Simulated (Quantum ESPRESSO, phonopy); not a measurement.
## HfO2: highest at Gamma without the LO-TO term against volume, fitted and tested on a withheld row

System: HfO2, 1 Hf and 2 O in the cell, space group Fm-3m. From the study “HfO2 (Fm-3m): a volume series of phonon spectra”.

Method: DFT LDA, scalar-relativistic, plane waves, GBRV ultrasoft pseudopotentials (Quantum ESPRESSO 7.5). Settings shared by all rows: cutoff 45 Ry. Imaginary modes appear at V/V0 = 0.97, 0.985, 1, 1.015, 1.03 and 1.05, so too few stable volumes remain for a free-energy fit. The printed pressures lie 0.40 GPa below −dE/dV of the same runs on average, in a series that spans 22 GPa: energy and stress disagree, as they do when the basis is incomplete, so the pressures are not converged. The supercell is small, so only a few wavevectors are exact.

The table, with one value held back:

```tsv
volume (Å³/atom)	highest at Gamma without the LO-TO term (cm⁻¹)
10.039	633.52
10.194	618.91
10.35	604.81
10.505	591.14
10.66	?
10.867	560.69
```

Choose a law, fit it, and give the withheld highest at Gamma without the LO-TO term (volume = 10.66 Å³/atom).

**Law.** A mode with a constant Grüneisen parameter γ obeys ln ω = const − γ ln V, a straight line in u = ln(V/10.505). In symbols, ln ω = c0 + c1 u, with highest at Gamma without the LO-TO term in cm⁻¹.

**Fit.** Least squares on 5 rows: the means are -0.0112824 for u and 6.3991 for ln ω; the sums about the means are Sxx = 0.00369421 and Sxy = -0.00569138. So c1 = Sxy/Sxx = -1.5406 and c0 = 6.3991 − c1 × (-0.0112824) = 6.38172.

```tsv
volume (Å³/atom)	u	ln ω	computed	fit	computed − fit
10.039	-0.045374	6.4513	633.52	633.730	-0.210
10.194	-0.030052	6.4280	618.91	618.946	-0.036
10.35	-0.014865	6.4049	604.81	604.633	0.177
10.505	0	6.3821	591.14	590.943	0.197
10.867	0.033879	6.3292	560.69	560.891	-0.201
```

The slope gives γ = −c1 = 1.54: the frequency falls as the cell expands.

**Prediction.** At volume = 10.66 Å³/atom, u = 0.014647, the fit gives ln ω = 6.3592, so the law predicts 577.758 cm⁻¹. The computed value is 577.81 cm⁻¹, 0.052 above the prediction (under 0.1 % of it). The row lies between fitted rows, so this is an interpolation.

Measured cost of this study's runs, whether or not they are used above (LDA, HfO2, cutoff 45 Ry), on shared hosts:

| program | run | atoms | k-mesh | supercell | hardware | runs | wall time |
| --- | --- | --- | --- | --- | --- | --- | --- |
| Quantum ESPRESSO's pw.x | SCF | 3 | 6×6×6 | – | 8 MPI ranks of Arm Neoverse V1 | 1 | 2.5 s |
| Quantum ESPRESSO's pw.x | cell relaxation | 3 | 8×8×8 | – | 8 MPI ranks of Arm Neoverse V1 | 1 | 15 s |
| Quantum ESPRESSO's pw.x | SCF | 3 | 8×8×8 | – | 8 MPI ranks of Arm Neoverse V1 | 6 | 3.2 to 4 s each |
| Quantum ESPRESSO's ph.x | phonons by linear response | 3 | 8×8×8 | – | 8 MPI ranks of Arm Neoverse V1 | 6 | 62 to 68 s each |
| Quantum ESPRESSO's pw.x | SCF | 24 in the unit cell | 3×3×3 | 2×2×2 | 4 MPI ranks of Arm Neoverse V1 | 7 | 2.4 to 3.4 min each |

Each time is that of one step. Some steps read the files of earlier runs, which need not all be listed here.

[Logs are printed without paths, hosts, clocks, repeated set-up lines and the standing remarks that a program may print on its own settings, such as how far it seeks lower states.]

[Hosts, paths, dates, database ids (printed as entryN), source tags and the programs' standing remarks are cut or masked in the printed files.]

[A step with changed settings may run another functional than the one named; its input shows which.]
